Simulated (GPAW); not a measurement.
# Optical response of TaC

Aim: the dielectric function of TaC, and the optical constants that follow from it. The cell comes from an older database entry, whose edges can differ from later determinations, mostly by under a per cent.

Program: GPAW 26.7.0. Level of theory: DFT, PBE, plane-wave PAW (GPAW data sets), scalar-relativistic, RPA, optical limit. Results are calculated unless marked as measured.

The database entry behind the starting cell differs from later determinations by our own check (0.1 to 0.3 % short, probably kX units), so it need not match the best structure at ambient conditions.

### 1. Set-up

Symmetry: Fm-3m, No. 225, cubic system. Conventional cell: a = 4.446 Å, b = 4.446 Å, c = 4.446 Å, α = 90.00°, β = 90.00°, γ = 90.00°. Ta has 6 C at 2.22 Å nearest. Nearest to C lie 6 Ta at 2.22 Å. Farther neighbours are not listed.

### 2. Ground state

The self-consistent density comes first; it also tells whether there is a gap, which decides the occupations and the need for a Drude term.

This step: DFT, PBE, plane-wave PAW (GPAW data sets), scalar-relativistic, ground state (GPAW 26.7.0).

gs.py

```python
from ase import Atoms
from ase.dft.bandgap import bandgap
from gpaw import GPAW, PW, FermiDirac

atoms = Atoms(['Ta', 'C'],
              cell=[[0.000000000000, 2.223000000000, 2.223000000000],
                    [2.223000000000, 0.000000000000, 2.223000000000],
                    [2.223000000000, 2.223000000000, 0.000000000000]],
              scaled_positions=[[0.000000000000, 0.000000000000, 0.000000000000],
                                [0.500000000000, 0.500000000000, 0.500000000000]],
              pbc=[True, True, True])
atoms.calc = GPAW(mode=PW(500), xc='PBE', kpts={'size': (9, 9, 9), 'gamma': True},
                  occupations=FermiDirac(0.05), maxiter=150, txt='gs.txt')
print('energy (eV)', atoms.get_potential_energy())
print('Fermi level (eV)', atoms.calc.get_fermi_level())
print('valence electrons', atoms.calc.get_number_of_electrons())
print('gap (eV)', bandgap(atoms.calc, output=None)[0])
print('direct gap (eV)', bandgap(atoms.calc, direct=True, output=None)[0])
atoms.calc.write('gs.gpw')
```

Run with:

```console
OMP_NUM_THREADS=1 python gs.py
```

Numbers of over 12 decimals in the logs are rounded to 6 here.

Output:

```text
__  _  _
 | _ |_)|_||  |
 |__||  | ||/\| - 26.7.0

Versions:
  Python: 3.12.14
  ASE:    3.29.0
  Numpy:  2.5.5
  Scipy:  1.18.1
  Libxc:  7.0.0

Input parameters:
  mode=PW(ecut=500.0),
  kpts=MonkhorstPack(size=(9, 9, 9), gamma=True),
  maxiter=150,
  occupations=Occupations(name='fermi-dirac', width=0.05, fixmagmom=False),
  xc=XC(name='PBE')

Diagonalizing LCAO Hamiltonian
Converting LCAO to pw mode

              C

       Ta

Atoms  # Å, Bohr magnetons
|   | symbol |        x |        y |        z |    initial magnetic moments |
| 0 |     Ta | 0.000000 | 0.000000 | 0.000000 | ( 0.0000,  0.0000,  0.0000) |
| 1 |      C | 2.223000 | 2.223000 | 2.223000 | ( 0.0000,  0.0000,  0.0000) |

Unit cell  # Å
| periodic |        x |        y |        z |  lengths |    angles |
|      yes | 0.000000 | 2.223000 | 2.223000 | 3.143797 | 60.000000 |
|      yes | 2.223000 | 0.000000 | 2.223000 | 3.143797 | 60.000000 |
|      yes | 2.223000 | 2.223000 | 0.000000 | 3.143797 | 60.000000 |

Number of symmetries: 48
Symmetry operations  # r_c * U_cc + t_c -> r_c
|    | kind |            matrix            |
|  0 |  σ   |  1, 0, 0,  1, 0,-1,  1,-1, 0 |
|  1 |  C2  |  1, 0, 0,  1,-1, 0,  1, 0,-1 |
|  2 |  E   |  1, 0, 0,  0, 1, 0,  0, 0, 1 |
|  3 |  σ   |  1, 0, 0,  0, 0, 1,  0, 1, 0 |
|  4 |  C4  |  1, 0,-1,  1, 0, 0,  1,-1, 0 |
|  5 |  S6  |  1, 0,-1,  1,-1, 0,  1, 0, 0 |
|  6 |  σ   |  1, 0,-1,  0, 1,-1,  0, 0,-1 |
|  7 |  C3  |  1, 0,-1,  0, 0,-1,  0, 1,-1 |
|  8 |  S6  |  1,-1, 0,  1, 0, 0,  1, 0,-1 |
|  9 |  C4  |  1,-1, 0,  1, 0,-1,  1, 0, 0 |
| 10 |  C3  |  1,-1, 0,  0,-1, 1,  0,-1, 0 |
| 11 |  σ   |  1,-1, 0,  0,-1, 0,  0,-1, 1 |
| 12 |  σ   |  0, 1, 0,  1, 0, 0,  0, 0, 1 |
| 13 |  C4  |  0, 1, 0,  0, 1,-1, -1, 1, 0 |
| 14 |  C3  |  0, 1, 0,  0, 0, 1,  1, 0, 0 |
| 15 |  S6  |  0, 1, 0, -1, 1, 0,  0, 1,-1 |
| 16 |  C2  |  0, 1,-1,  1, 0,-1,  0, 0,-1 |
| 17 |  σ   |  0, 1,-1,  0, 1, 0, -1, 1, 0 |
| 18 |  S4  |  0, 1,-1,  0, 0,-1,  1, 0,-1 |
| 19 |  C4  |  0, 1,-1, -1, 1, 0,  0, 1, 0 |
| 20 |  C3  |  0, 0, 1,  1, 0, 0,  0, 1, 0 |
| 21 |  σ   |  0, 0, 1,  0, 1, 0,  1, 0, 0 |
| 22 |  S6  |  0, 0, 1,  0,-1, 1, -1, 0, 1 |
| 23 |  C4  |  0, 0, 1, -1, 0, 1,  0,-1, 1 |
| 24 |  S4  |  0, 0,-1,  1, 0,-1,  0, 1,-1 |
| 25 |  C3  |  0, 0,-1,  0, 1,-1,  1, 0,-1 |
| 26 |  C2  |  0, 0,-1,  0,-1, 0, -1, 0, 0 |
| 27 |  S6  |  0, 0,-1, -1, 0, 0,  0,-1, 0 |
| 28 |  S4  |  0,-1, 1,  1,-1, 0,  0,-1, 0 |
| 29 |  C4  |  0,-1, 1,  0, 0, 1, -1, 0, 1 |
| 30 |  C2  |  0,-1, 1,  0,-1, 0,  1,-1, 0 |
| 31 |  σ   |  0,-1, 1, -1, 0, 1,  0, 0, 1 |
| 32 |  C3  |  0,-1, 0,  1,-1, 0,  0,-1, 1 |
| 33 |  S6  |  0,-1, 0,  0, 0,-1, -1, 0, 0 |
| 34 |  S4  |  0,-1, 0,  0,-1, 1,  1,-1, 0 |
| 35 |  C2  |  0,-1, 0, -1, 0, 0,  0, 0,-1 |
| 36 |  C2  | -1, 1, 0,  0, 1, 0,  0, 1,-1 |
| 37 |  S6  | -1, 1, 0,  0, 1,-1,  0, 1, 0 |
| 38 |  S4  | -1, 1, 0, -1, 0, 1, -1, 0, 0 |
| 39 |  C3  | -1, 1, 0, -1, 0, 0, -1, 0, 1 |
| 40 |  S6  | -1, 0, 1,  0, 0, 1,  0,-1, 1 |
| 41 |  C2  | -1, 0, 1,  0,-1, 1,  0, 0, 1 |
| 42 |  C3  | -1, 0, 1, -1, 1, 0, -1, 0, 0 |
| 43 |  S4  | -1, 0, 1, -1, 0, 0, -1, 1, 0 |
| 44 |  C2  | -1, 0, 0,  0, 0,-1,  0,-1, 0 |
| 45 |  i   | -1, 0, 0,  0,-1, 0,  0, 0,-1 |
| 46 |  σ   | -1, 0, 0, -1, 1, 0, -1, 0, 1 |
| 47 |  C2  | -1, 0, 0, -1, 0, 1, -1, 1, 0 |

BZ-sampling:
  Number of BZ points: 729
  Number of IBZ points: 35

  Monkhorst-Pack size: [9, 9, 9]
  Monkhorst-Pack shift: [0, 0, 0]

K-points  # in reciprocal-cell coordinates
|     |                                coordinates |     weight |
|   0 | (  0.00000000,   0.00000000,   0.00000000) | 0.00137174 |
|   1 | (  0.11111111,   0.11111111,   0.00000000) | 0.00823045 |
|   2 | (  0.11111111,   0.11111111,   0.11111111) | 0.01097394 |
|   3 | (  0.22222222,   0.11111111,   0.11111111) | 0.01646091 |
|   4 | (  0.22222222,   0.22222222,   0.00000000) | 0.00823045 |
|   5 | (  0.22222222,   0.22222222,   0.11111111) | 0.03292181 |
|   6 | (  0.22222222,   0.22222222,   0.22222222) | 0.01097394 |
|   7 | (  0.33333333,   0.22222222,   0.11111111) | 0.03292181 |
|   8 | (  0.33333333,   0.22222222,   0.22222222) | 0.03292181 |
|   9 | (  0.33333333,   0.33333333,  -0.33333333) | 0.01646091 |
| ... |                                            |            |
|  34 | (  0.44444444,   0.44444444,   0.44444444) | 0.01097394 |

Plane wave coefficients: 568
Cutoff: 500.0 eV

Spin-components: 1 (collinear spins)
Bands:           15
Projectors:      11
Spin-degeneracy: 2
Datatype:        complex128

Parallelization:
  kpt:    1
  domain: 1
  band:   1

Density:
  Valence electrons: 17.0
  Components: 1
  Grid points: [18 18 18]
  Charge: 0.0  # |e|

Potential:
  Grid points: [18 18 18]

species:
  Ta:
    name:    Tantalum
    id:
    Z:       73.0
    valence: 13
    core:    60
    charge:  0.0  # [|e|]
    compensation charges:
      type: gauss
      rc: 0.42  # [Å]
      lmax: 2
    cutoffs:
      filter: 2.36  # [Å]
      core: 3.45  # [Å]
    projectors
    | kind |    occ | energy [eV] | rcut [Å] |
    |   5s |  2.000 |     -72.790 |    1.365 |
    |   6s |  2.000 |      -5.429 |    1.365 |
    |   5p |  6.000 |     -39.427 |    1.349 |
    |   6p |  0.000 |      -1.396 |    1.349 |
    |   5d |  3.000 |      -3.603 |    1.307 |
    |    d |        |      23.609 |    1.307 |

    Using partial waves for Ta as LCAO basis

  C:
    name:    Carbon
    id:
    Z:       6.0
    valence: 4
    core:    2
    charge:  0.0  # [|e|]
    compensation charges:
      type: gauss
      rc: 0.20  # [Å]
      lmax: 2
    cutoffs:
      filter: 1.14  # [Å]
      core: 1.14  # [Å]
    projectors
    | kind |    occ | energy [eV] | rcut [Å] |
    |   2s |  2.000 |     -13.751 |    0.635 |
    |   2p |  2.000 |      -5.284 |    0.635 |
    |    s |        |      13.461 |    0.635 |
    |    p |        |      21.927 |    0.635 |
    |    d |        |       0.000 |    0.635 |

    Using partial waves for C as LCAO basis

Reference energy: -425200.069516  # eV

eigensolver:
  PPCG
  Converge bands: occupied
  niter=2

density mixing:
  MSR1-Mixer
  Pratt-step length: 0.05
  Maximum mixing coefficient: 0.75
  Old densities: 10
  SVD Regularization: 0.005
  Good broyden scale: 1.0
  Trust region scale: 1.0
  Backstep threshold: 4.0
  History deletion threshold: 6.0
  Fourier metric: weight=20.0, sigma=0.015

occupation numbers:
  Fermi-Dirac:
    width: 0.0500  # eV

poisson solver:
  ecut: 4000.0  # eV

xc functional:
  name: PBE with 2 nearest neighbor stencil

convergence criteria:
- Maximum [total energy] change in last 3 cyles: 0.0005 eV / valence electron
- Maximum integral of absolute [dens]ity change: 0.0001 electrons / valence electron
- Maximum integral of absolute [eigenst]ate change: 4e-08 eV^2 / valence electron
maximum number of iterations: 150

SCF iterations
|iter     |      energy | eigst |  dens |
|iter:   1||  -22.305408 | +0.11 |       |
|iter:   2||  -21.708771 | -2.06 | -0.85 |
|iter:   3||  -20.228528 | -0.98 | -0.91 |
|iter:   4||  -20.241135 | -3.12 | -1.70 |
|iter:   5||  -20.249757 | -3.40 | -1.93 |
|iter:   6||  -20.249755 | -5.07 | -3.05 |
|iter:   7||  -20.249759c| -6.81 | -3.79 |
|iter:   8||  -20.249762c| -7.63c| -4.25c|

Converged in 8 steps
SCF loop duration: 7.133 s (0.892 s/step)
Energy contributions relative to reference atoms: (reference = -425200.069516)

Energy contributions:
  Kinetic:          20.832707
  Coulomb:         -21.556892
  Zero:             -0.147935
  External:          0.000000
  Xc:              -19.372244
  Entropy:          -0.010796
  Spinorbit:         0.000000
  ----------------------------
  Free energy:     -20.255160
  Extrapolated:    -20.249762

dipole moment: (-15.961413, -15.961413, -15.961413)  # |e|*Ang

Fermi level: 14.199
Eigenvalues  # (at kpt = [0.000, 0.000, 0.000])
| band index |      eig [eV] | occ [0-2] |
|          0 |       -54.383 |     2.000 |
|        ... |               |           |
|          3 |       -20.848 |     2.000 |
|          4 |        -0.561 |     2.000 |
|          5 |        12.899 |     2.000 |
|          6 |        12.899 |     2.000 |
|          7 |        12.899 |     2.000 |
|          8 |        13.758 |     2.000 |
|          9 |        13.758 |     2.000 |
|         10 |        13.759 |     2.000 |
|         11 |        14.910 |     0.000 |
|         12 |        14.910 |     0.000 |
|         13 |        20.913 |     0.000 |
|         14 |        38.184 |     0.000 |

No gap
No difference between direct/indirect transitions

--- standard output ---
energy (eV) -20.249762
Fermi level (eV) 14.198942
valence electrons 17.0
gap (eV) 0.0
direct gap (eV) 0.0
```

The job ended after 9.5 s (1 thread of Arm Neoverse V1, shared host; peak memory 0.14 GiB).

Read-outs, printed or worked out from the files:

| Property | Result |
| --- | --- |
| energy | -20.25 eV |
| Fermi energy | 14.20 eV |
| electrons | 17 |

There are states at the Fermi level within the smearing, so the occupations stay smeared and the carriers get a Drude term.

### 3. Bands for the response

At the fixed density, many empty bands are solved on the mesh of the response, since the spectrum sums over them.

This step: DFT, PBE, plane-wave PAW (GPAW data sets), scalar-relativistic, bands at fixed density (GPAW 26.7.0).

nscf.py

```python
from ase.dft.bandgap import bandgap
from gpaw import GPAW, FermiDirac

calc = GPAW('gs.gpw').fixed_density(kpts={'size': (17, 17, 17), 'gamma': True}, nbands=28, convergence={'bands': 22},
                                    occupations=FermiDirac(0.05), txt='nscf.txt')
print('gap (eV)', bandgap(calc, output=None)[0])
print('direct gap (eV)', bandgap(calc, direct=True, output=None)[0])
print('top band over the Fermi level (eV)', min(calc.get_eigenvalues(kpt=k)[21] for k in range(len(calc.get_ibz_k_points()))) - calc.get_fermi_level())
calc.write('full.gpw', mode='all')
```

Run with:

```console
OMP_NUM_THREADS=1 python nscf.py
```

Output:

```text
Diagonalizing LCAO Hamiltonian
Converting LCAO to pw mode
convergence criteria:
- Maximum integral of absolute [eigenst]ate change: 4e-08 eV^2 / valence electron
maximum number of iterations: 150

SCF iterations
|iter     |      energy | eigst |  dens |
|iter:   1||             | +2.70 |       |
|iter:   2||             | +0.60 |       |
|iter:   3||             | -1.34 |       |
|iter:   4||             | -3.25 |       |
|iter:   5||             | -5.08 |       |
|iter:   6||             | -6.82 |       |
|iter:   7||             | -7.96c|       |
SCF steps: 7
  __  _  _
 | _ |_)|_||  |
 |__||  | ||/\| - 26.7.0

Versions:
  Python: 3.12.14
  ASE:    3.29.0
  Numpy:  2.5.5
  Scipy:  1.18.1
  Libxc:  7.0.0

Input parameters:
  mode=PW(ecut=500.0),
  convergence={'bands': 22},
  gpts=array([18, 18, 18]),
  kpts=MonkhorstPack(size=(17, 17, 17), gamma=True),
  maxiter=150,
  nbands=28,
  occupations=Occupations(name='fermi-dirac', width=0.05, fixmagmom=False),
  parallel={},
  xc=XC(name='PBE')

--- standard output ---
gap (eV) 0.0
direct gap (eV) 0.0
top band over the Fermi level (eV) 27.692890
```

It took 50 s on 1 thread; peak memory 0.2 GiB.

(Part 1 of 2 ends here.)

[Machine, clock and banner lines and Python warnings are left out of the logs.]

[Logs are printed without paths, hosts, clocks, repeated set-up lines and the standing remarks that a program may print on its own settings, such as how far it seeks lower states.]

[Hosts, paths, dates, database ids (printed as entryN), source tags and the programs' standing remarks are cut or masked in the printed files.]
